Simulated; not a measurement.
# Cost against accuracy in the optics of Ba2HN

How far do the settings move the optical read-outs of Ba2HN?

Method: DFT, PBEsol, plane-wave PAW, default files, scalar-relativistic, independent-particle optical response without local fields.

**1. The starting structure**

Symmetry: R-3m, No. 166, trigonal system. The conventional cell has a = 4.026 Å, b = 4.026 Å, c = 20.493 Å, α = 90.00°, β = 90.00°, γ = 120.00°. Nearest to Ba lie 3 N at 2.77 Å and 3 H at 3.01 Å. N has 6 Ba at 2.77 Å nearest. Nearest to H lie 6 Ba at 3.01 Å. Farther neighbours and most contacts between anions are not listed.

**2. Spectrum**

With the density converged, the vertical transitions are summed over the zone.

Input file input.yaml:

```yaml
crystal:
  lattice:
    - [2.013, 1.1622060919, 6.831]
    - [-2.013, 1.1622060919, 6.831]
    - [0.0, -2.3244121838, 6.831]
  atoms:
    - { symbol: Ba, position: [0.75996, 0.75996, 0.75996] }
    - { symbol: Ba, position: [0.24004, 0.24004, 0.24004] }
    - { symbol: "N", position: [0.5, 0.5, 0.5] }
    - { symbol: H, position: [0.0, 0.0, 0.0] }
kpoints:
  mp_grid: { grid: [7, 7, 7] }
scf:
  occupations: { method: fixed }
hamiltonian:
  xc: pbesol
  pseudopotentials: { kind: paw }
output:
  optics:
    e_range: [0, 14]
    de: 0.05
    sigma: 0.1
    nscf_kmesh: { grid: [8, 8, 8] }
    bands: { spectra_wanted_up_to: 14 }
```

Command:

```
> dft run input.yaml --threads 4 --pin off --max-ram 8192MiB --backend cpu --events-out ev --progress --plain --runs-dir out
```

Numbers of over 12 decimals in the logs are rounded to 6 here.

Output:

```text
[...]
Crystal: 4 atoms, lattice volume = 95.888 Å³
Basis set: ecut = 420 eV, 1895 PW (Γ), FFT grids on a1−a3, a2−a3, a3
Bands: 17, of which v1, the nominal top of the filled ones, is band 13 counted from 1 (12 counted from 0)
[...]
Space group: R-3m (ITA 166), of the structure as read, at distance tolerance 4.6e-5 Å
k-points: 44 of 343
[...]
preconditioner: auto → Resta (q_TF=auto, 2.195 Å⁻¹)  ε∞=3.7  [insulator: Δε(μ)=0.993 eV  Ē_g=10.766 eV  n_scr=22 (ndim 8)  ℏωp=17.8 eV  f_vac=0.000  ε∞_Penn≈3.7]
[...]
SCF 1 converged in 10 iterations: F = -12121.629769 eV  dr2 = 5.18e-13
[...]
SCF converged after 10 iterations
Free energy (F): -12121.629769 eV
[...]
Fermi energy:    7.579657 eV
[...]
(head of the table of spectra)
# eps_inf(xx yy zz) = 7.557685 7.557685 7.578936
# eps_inf_bands = all
# eps_inf_summed_bands(xx yy zz) = 7.527754 7.527754 7.549006
# eps_inf_completed(xx yy zz) = 7.557685 7.557685 7.578936
# k_sum = mesh_cells
# eps2_relative_error = 0.0030
# eps_inf_relative_error = 0.0038
# f_sum_n_eff(xx yy zz) = 23.373044 23.373044 23.390299 of n_electrons = 26.000000
# f_sum_n_eff_momentum_only(xx yy zz) = 21.208380 21.208380 21.195287
# n_bands = 56
# n_bands_set_by = photon_energy
# valid_up_to_ev = 20.910086
# evaluated_top_ev = 50.750000
# all_electron_strengths = true
# band_completion = completed
# lanczos_steps = 7
# wanted_up_to_ev = 14.000000
# change_inside_cells = 0.0004 (estimated)
```

Wall time 2.2 min (4 threads of Intel Xeon at 2.50GHz (Skylake/Cascade Lake), shared host); peak memory 1.5 GiB; 8.5 min of CPU time.

Numbers from this step:

```
electronic dielectric constant ε∞, mean over x, y and z (by symmetry where fewer were run)                                                          : 7.565
absorption onset, first axis (α over 10⁴ cm⁻¹, or the direct gap if that lies higher)                                                               : 1.316 eV
main peak of Im epsilon, first axis                                                                                                                 : 3.042 eV
centre of weight of the strongest loss peak in the window                                                                                           : 10.37 eV
photocurrent from vertical transitions in a film 500 nm thick on a perfect mirror (two passes), AM1.5G, no front reflection, all carriers collected : 34.67 mA/cm²
least direct gap on the mesh                                                                                                                        : 1.316 eV
bands summed                                                                                                                                        : 56
spectra valid up to                                                                                                                                 : 20.91 eV
program's estimate of the k-sum error in Im epsilon                                                                                                 : 0.3 %
electrons in the f-sum                                                                                                                              : 23.37
```

The Im ε has structure finer than the step of the table below, so its rows give means over 0.5 eV, whole bins alone (the curve runs from 0 to 14 eV). Peaks (eV: height): E ∥ x or y 2.30: 7.91, 3.05: 7.97, 3.80: 6.51, 4.70: 7.52, 13.60: 3.26; E ∥ z 2.30: 14.8, 3.15: 8.29, 5.55: 5.79.

Im ε against photon energy; means over each step:

```csv
photon energy (eV),E ∥ x or y,E ∥ z
0.5,0,0
1.0,0.0158,0.0224
1.5,1.53,0.941
2.0,4.70,5.02
2.5,7.24,10.9
3.0,7.19,7.06
3.5,5.87,5.08
4.0,5.09,2.71
4.5,5.85,2.91
5.0,5.85,3.75
5.5,4.76,5.29
6.0,3.96,5.33
6.5,3.10,5.00
7.0,3.24,5.10
7.5,3.24,4.36
8.0,2.63,2.46
8.5,1.83,1.25
9.0,1.54,1.22
9.5,2.04,1.55
10.0,1.32,0.962
10.5,0.750,0.397
11.0,0.533,0.394
11.5,0.694,0.472
12.0,0.908,0.603
12.5,0.587,0.648
13.0,0.995,0.762
13.5,3.05,1.95
```

**3. Scissors of 0.4 eV**

The gap is opened by hand; the transitions move up and the static response falls.

Edit input.yaml of step 2 so:

```diff
@@ -22,2 +22,3 @@
     sigma: 0.1
+    scissors: 0.4
     nscf_kmesh: { grid: [8, 8, 8] }
```

Output:

```text
[...]
Crystal: 4 atoms, lattice volume = 95.888 Å³
Basis set: ecut = 420 eV, 1895 PW (Γ), FFT grids on a1−a3, a2−a3, a3
Bands: 17, of which v1, the nominal top of the filled ones, is band 13 counted from 1 (12 counted from 0)
[...]
k-points: 44 of 343
[...]
SCF 1 converged in 10 iterations: F = -12121.629769 eV  dr2 = 5.18e-13
[...]
SCF converged after 10 iterations
Free energy (F): -12121.629769 eV
[...]
Fermi energy:    7.579657 eV
[...]
(head of the table of spectra)
# eps_inf(xx yy zz) = 6.908441 6.908441 6.919822
# eps_inf_bands = all
# eps_inf_summed_bands(xx yy zz) = 6.874390 6.874390 6.886732
# eps_inf_completed(xx yy zz) = 6.908441 6.908441 6.919822
# k_sum = mesh_cells
# eps2_relative_error = 0.0031
# eps_inf_relative_error = 0.0038
# f_sum_n_eff(xx yy zz) = 23.158198 23.158198 23.223574 of n_electrons = 26.000000
# f_sum_n_eff_momentum_only(xx yy zz) = 21.040484 21.040484 21.071220
# n_bands = 54
# n_bands_set_by = photon_energy
# valid_up_to_ev = 20.244212
# evaluated_top_ev = 51.000000
# all_electron_strengths = true
# band_completion = completed
# lanczos_steps = 8
# wanted_up_to_ev = 14.000000
# change_inside_cells = 0.0004 (estimated)
```

It took 2.1 min on 4 threads; peak memory 1.5 GiB.

Numbers from this step:

```
electronic dielectric constant ε∞, mean over x, y and z (by symmetry where fewer were run)                                                          : 6.912
absorption onset, first axis (α over 10⁴ cm⁻¹, or the direct gap if that lies higher)                                                               : 1.716 eV
main peak of Im epsilon, first axis                                                                                                                 : 3.442 eV
centre of weight of the strongest loss peak in the window                                                                                           : 10.79 eV
photocurrent from vertical transitions in a film 500 nm thick on a perfect mirror (two passes), AM1.5G, no front reflection, all carriers collected : 21.60 mA/cm²
least direct gap on the mesh                                                                                                                        : 1.716 eV
bands summed                                                                                                                                        : 54
spectra valid up to                                                                                                                                 : 20.24 eV
program's estimate of the k-sum error in Im epsilon                                                                                                 : 0.31 %
electrons in the f-sum                                                                                                                              : 23.16
```

The Im ε, E ∥ x or y has structure finer than the step of the table below, so its rows give means over 0.5 eV, whole bins alone (the curve runs from 0 to 14 eV). Peaks (eV: height): base run 2.30: 7.91, 3.05: 7.97, 3.80: 6.51, 4.70: 7.52, 13.60: 3.26; scissors of 0.4 eV 2.70: 7.91, 3.45: 7.97, 4.20: 6.51, 5.10: 7.52.

The runs together, line E ∥ x or y. Im ε, E ∥ x or y against photon energy; means over each step:

```csv
photon energy (eV),base run,scissors of 0.4 eV
0.5,0,0
1.0,0.0158,0
1.5,1.53,0.102
2.0,4.70,2.09
2.5,7.24,5.63
3.0,7.19,7.05
3.5,5.87,6.94
4.0,5.09,6.03
4.5,5.85,4.69
5.0,5.85,6.34
5.5,4.76,5.43
6.0,3.96,4.72
6.5,3.10,3.68
7.0,3.24,3.05
7.5,3.24,3.33
8.0,2.63,3.11
8.5,1.83,2.50
9.0,1.54,1.71
9.5,2.04,1.62
10.0,1.32,1.98
10.5,0.750,1.14
11.0,0.533,0.696
11.5,0.694,0.552
12.0,0.908,0.716
12.5,0.587,0.911
13.0,0.995,0.529
13.5,3.05,1.43
```

ε∞ goes from 7.56 to 6.91, the least direct gap goes from 1.32 to 1.72 eV, the onset goes from 1.32 to 1.72 eV and the main peak goes from 3.04 to 3.44 eV, at about the same cost.

**4. Scissors of 0.8 eV**

Edit input.yaml of step 3 so:

```diff
@@ -22,3 +22,3 @@
     sigma: 0.1
-    scissors: 0.4
+    scissors: 0.8
     nscf_kmesh: { grid: [8, 8, 8] }
```

Output:

```text
[...]
Crystal: 4 atoms, lattice volume = 95.888 Å³
Basis set: ecut = 420 eV, 1895 PW (Γ), FFT grids on a1−a3, a2−a3, a3
Bands: 17, of which v1, the nominal top of the filled ones, is band 13 counted from 1 (12 counted from 0)
[...]
k-points: 44 of 343
[...]
SCF 1 converged in 10 iterations: F = -12121.629769 eV  dr2 = 5.18e-13
[...]
SCF converged after 10 iterations
Free energy (F): -12121.629769 eV
[...]
Fermi energy:    7.579657 eV
[...]
(head of the table of spectra)
# eps_inf(xx yy zz) = 6.400875 6.400875 6.404692
# eps_inf_bands = all
# eps_inf_summed_bands(xx yy zz) = 6.347476 6.347476 6.350549
# eps_inf_completed(xx yy zz) = 6.400875 6.400875 6.404692
# k_sum = mesh_cells
# eps2_relative_error = 0.0033
# eps_inf_relative_error = 0.0038
# f_sum_n_eff(xx yy zz) = 22.431557 22.431557 22.434904 of n_electrons = 26.000000
# f_sum_n_eff_momentum_only(xx yy zz) = 20.474375 20.474375 20.469963
# n_bands = 49
# n_bands_set_by = photon_energy
# valid_up_to_ev = 17.377416
# evaluated_top_ev = 47.900000
# all_electron_strengths = true
# band_completion = completed
# lanczos_steps = 10
# wanted_up_to_ev = 14.000000
# change_inside_cells = 0.0011 (estimated)
```

It took 2.1 min on 4 threads; peak memory 1.4 GiB; 8.1 min of CPU time.

Read-outs, printed or worked out from the files:

* electronic dielectric constant ε∞, mean over x, y and z (by symmetry where fewer were run): 6.402
* absorption onset, first axis (α over 10⁴ cm⁻¹, or the direct gap if that lies higher): 2.116 eV
* main peak of Im epsilon, first axis: 3.842 eV
* centre of weight of the strongest loss peak in the window: 11.21 eV
* photocurrent from vertical transitions in a film 500 nm thick on a perfect mirror (two passes), AM1.5G, no front reflection, all carriers collected: 12.01 mA/cm²
* least direct gap on the mesh: 2.116 eV
* bands summed: 49
* spectra valid up to: 17.38 eV
* program's estimate of the k-sum error in Im epsilon: 0.33 %
* electrons in the f-sum: 22.43

The Im ε, E ∥ x or y has structure finer than the step of the table below, so its rows give means over 0.5 eV, whole bins alone (the curve runs from 0 to 14 eV). Peaks (eV: height): base run 2.30: 7.91, 3.05: 7.97, 3.80: 6.51, 4.70: 7.52, 13.60: 3.26; scissors of 0.8 eV 3.10: 7.91, 3.85: 7.97, 4.60: 6.51, 5.50: 7.52.

The runs together, line E ∥ x or y. Im ε, E ∥ x or y against photon energy; means over each step:

```csv
photon energy (eV),base run,scissors of 0.8 eV
0.5,0,0
1.0,0.0158,0
1.5,1.53,0
2.0,4.70,0.291
2.5,7.24,2.63
3.0,7.19,6.42
3.5,5.87,6.97
4.0,5.09,6.64
4.5,5.85,6.06
5.0,5.85,4.54
5.5,4.76,6.54
6.0,3.96,5.14
6.5,3.10,4.64
7.0,3.24,3.47
7.5,3.24,3.03
8.0,2.63,3.39
8.5,1.83,2.98
9.0,1.54,2.32
9.5,2.04,1.64
10.0,1.32,1.76
10.5,0.750,1.86
11.0,0.533,1.01
11.5,0.694,0.618
12.0,0.908,0.581
12.5,0.587,0.740
13.0,0.995,0.867
13.5,3.05,0.511
```

ε∞ goes from 7.56 to 6.40, the least direct gap goes from 1.32 to 2.12 eV, the onset goes from 1.32 to 2.12 eV and the main peak goes from 3.04 to 3.84 eV, at about the same cost.

**5. Scissors of 1.2 eV**

Edit input.yaml of step 4 so:

```diff
@@ -22,3 +22,3 @@
     sigma: 0.1
-    scissors: 0.8
+    scissors: 1.2
     nscf_kmesh: { grid: [8, 8, 8] }
```

Output:

```text
[...]
Crystal: 4 atoms, lattice volume = 95.888 Å³
Basis set: ecut = 420 eV, 1895 PW (Γ), FFT grids on a1−a3, a2−a3, a3
Bands: 17, of which v1, the nominal top of the filled ones, is band 13 counted from 1 (12 counted from 0)
[...]
k-points: 44 of 343
[...]
SCF 1 converged in 10 iterations: F = -12121.629769 eV  dr2 = 5.18e-13
[...]
SCF converged after 10 iterations
Free energy (F): -12121.629769 eV
[...]
Fermi energy:    7.579657 eV
[...]
(head of the table of spectra)
# eps_inf(xx yy zz) = 5.987692 5.987692 5.986929
# eps_inf_bands = all
# eps_inf_summed_bands(xx yy zz) = 5.960756 5.960756 5.959413
# eps_inf_completed(xx yy zz) = 5.987692 5.987692 5.986929
# k_sum = mesh_cells
# eps2_relative_error = 0.0029
# eps_inf_relative_error = 0.0038
# f_sum_n_eff(xx yy zz) = 23.481911 23.481911 23.465617 of n_electrons = 26.000000
# f_sum_n_eff_momentum_only(xx yy zz) = 21.289160 21.289160 21.251864
# n_bands = 57
# n_bands_set_by = photon_energy
# valid_up_to_ev = 22.475962
# evaluated_top_ev = 52.550000
# all_electron_strengths = true
# band_completion = completed
# lanczos_steps = 7
# wanted_up_to_ev = 14.000000
# change_inside_cells = 0.0003 (estimated)
```

The job ended after 2.1 min (4 threads; peak memory 1.5 GiB).

Read-outs, printed or worked out from the files:

* electronic dielectric constant ε∞, mean over x, y and z (by symmetry where fewer were run): 5.987
* absorption onset, first axis (α over 10⁴ cm⁻¹, or the direct gap if that lies higher): 2.516 eV
* main peak of Im epsilon, first axis: 4.242 eV
* photocurrent from vertical transitions in a film 500 nm thick on a perfect mirror (two passes), AM1.5G, no front reflection, all carriers collected: 5.943 mA/cm²
* least direct gap on the mesh: 2.516 eV
* bands summed: 57
* spectra valid up to: 22.48 eV
* program's estimate of the k-sum error in Im epsilon: 0.29 %
* electrons in the f-sum: 23.48

The Im ε, E ∥ x or y has structure finer than the step of the table below, so its rows give means over 0.25 eV, whole bins alone (the curve runs from 0 to 14 eV). Peaks (eV: height): base run 2.300: 7.91, 3.050: 7.97, 3.800: 6.51, 4.700: 7.52, 13.600: 3.26; scissors of 1.2 eV 3.500: 7.91, 4.250: 7.97, 5.000: 6.51, 5.900: 7.52.

The runs together, line E ∥ x or y. Table of Im ε, E ∥ x or y by photon energy; means over each step:

```csv
photon energy (eV),base run,scissors of 1.2 eV
1.00,7.8e-4,0
1.25,0.285,0
1.50,1.50,0
1.75,2.94,0
2.00,4.38,0
2.25,7.29,0.00466
2.50,7.20,0.469
2.75,6.83,1.80
3.00,7.58,3.19
3.25,6.15,4.89
3.50,5.87,7.56
3.75,6.24,7.03
4.00,4.93,6.92
4.25,4.34,7.56
4.50,5.77,5.87
4.75,7.05,5.94
5.00,5.72,6.21
5.25,4.98,4.58
5.50,4.66,4.54
5.75,4.74,6.18
6.00,3.95,6.83
6.25,3.30,5.57
6.50,3.09,4.85
6.75,2.99,4.72
7.00,3.26,4.61
7.25,3.44,3.78
7.50,3.27,3.25
7.75,2.89,3.04
8.00,2.63,3.02
8.25,2.29,3.32
8.50,1.75,3.44
8.75,1.64,3.19
9.00,1.45,2.83
9.25,1.85,2.58
9.50,2.15,2.16
9.75,1.76,1.72
10.00,1.36,1.59
10.25,0.861,1.47
10.50,0.830,1.97
10.75,0.527,2.09
11.00,0.520,1.70
11.25,0.596,1.23
11.50,0.705,0.861
11.75,0.736,0.743
12.00,0.955,0.536
12.25,0.851,0.511
12.50,0.555,0.634
12.75,0.488,0.704
13.00,0.816,0.760
13.25,2.30,0.993
13.50,3.18,0.769
13.75,2.89,0.538
```

ε∞ goes from 7.56 to 5.99, the least direct gap goes from 1.32 to 2.52 eV, the onset goes from 1.32 to 2.52 eV and the main peak goes from 3.04 to 4.24 eV, at about the same cost.

**6. Scissors of 1.6 eV**

A scissors shift moves all empty bands up rigidly, as a cheap stand-in for the quasiparticle correction.

Edit input.yaml of step 5 so:

```diff
@@ -22,3 +22,3 @@
     sigma: 0.1
-    scissors: 1.2
+    scissors: 1.6
     nscf_kmesh: { grid: [8, 8, 8] }
```

Output:

```text
[...]
Crystal: 4 atoms, lattice volume = 95.888 Å³
Basis set: ecut = 420 eV, 1895 PW (Γ), FFT grids on a1−a3, a2−a3, a3
Bands: 17, of which v1, the nominal top of the filled ones, is band 13 counted from 1 (12 counted from 0)
[...]
k-points: 44 of 343
[...]
SCF 1 converged in 10 iterations: F = -12121.629769 eV  dr2 = 5.18e-13
[...]
SCF converged after 10 iterations
Free energy (F): -12121.629769 eV
[...]
Fermi energy:    7.579657 eV
[...]
(head of the table of spectra)
# eps_inf(xx yy zz) = 5.643939 5.643939 5.639758
# eps_inf_bands = all
# eps_inf_summed_bands(xx yy zz) = 5.615316 5.615316 5.611158
# eps_inf_completed(xx yy zz) = 5.643939 5.643939 5.639758
# k_sum = mesh_cells
# eps2_relative_error = 0.0030
# eps_inf_relative_error = 0.0038
# f_sum_n_eff(xx yy zz) = 23.373044 23.373044 23.390299 of n_electrons = 26.000000
# f_sum_n_eff_momentum_only(xx yy zz) = 21.208380 21.208380 21.195287
# n_bands = 56
# n_bands_set_by = photon_energy
# valid_up_to_ev = 22.510086
# evaluated_top_ev = 52.350000
# all_electron_strengths = true
# band_completion = completed
# lanczos_steps = 8
# wanted_up_to_ev = 14.000000
# change_inside_cells = 0.0004 (estimated)
```

Wall time 2.3 min (4 threads); peak memory 1.5 GiB.

Numbers from this step:

| Item | Value |
| --- | --- |
| electronic dielectric constant ε∞, mean over x, y and z (by symmetry where fewer were run) | 5.643 |
| absorption onset, first axis (α over 10⁴ cm⁻¹, or the direct gap if that lies higher) | 2.916 eV |
| main peak of Im epsilon, first axis | 4.642 eV |
| photocurrent from vertical transitions in a film 500 nm thick on a perfect mirror (two passes), AM1.5G, no front reflection, all carriers collected | 2.331 mA/cm² |
| least direct gap on the mesh | 2.916 eV |
| bands summed | 56 |
| spectra valid up to | 22.51 eV |
| program's estimate of the k-sum error in Im epsilon | 0.3 % |
| electrons in the f-sum | 23.37 |

(Continued in part 2 of 2.)

[Logs are printed without paths, hosts, clocks, repeated set-up lines and the standing remarks that a program may print on its own settings, such as how far it seeks lower states.]

[Hosts, paths, dates, database ids (printed as entryN), source tags and the programs' standing remarks are cut or masked in the printed files.]
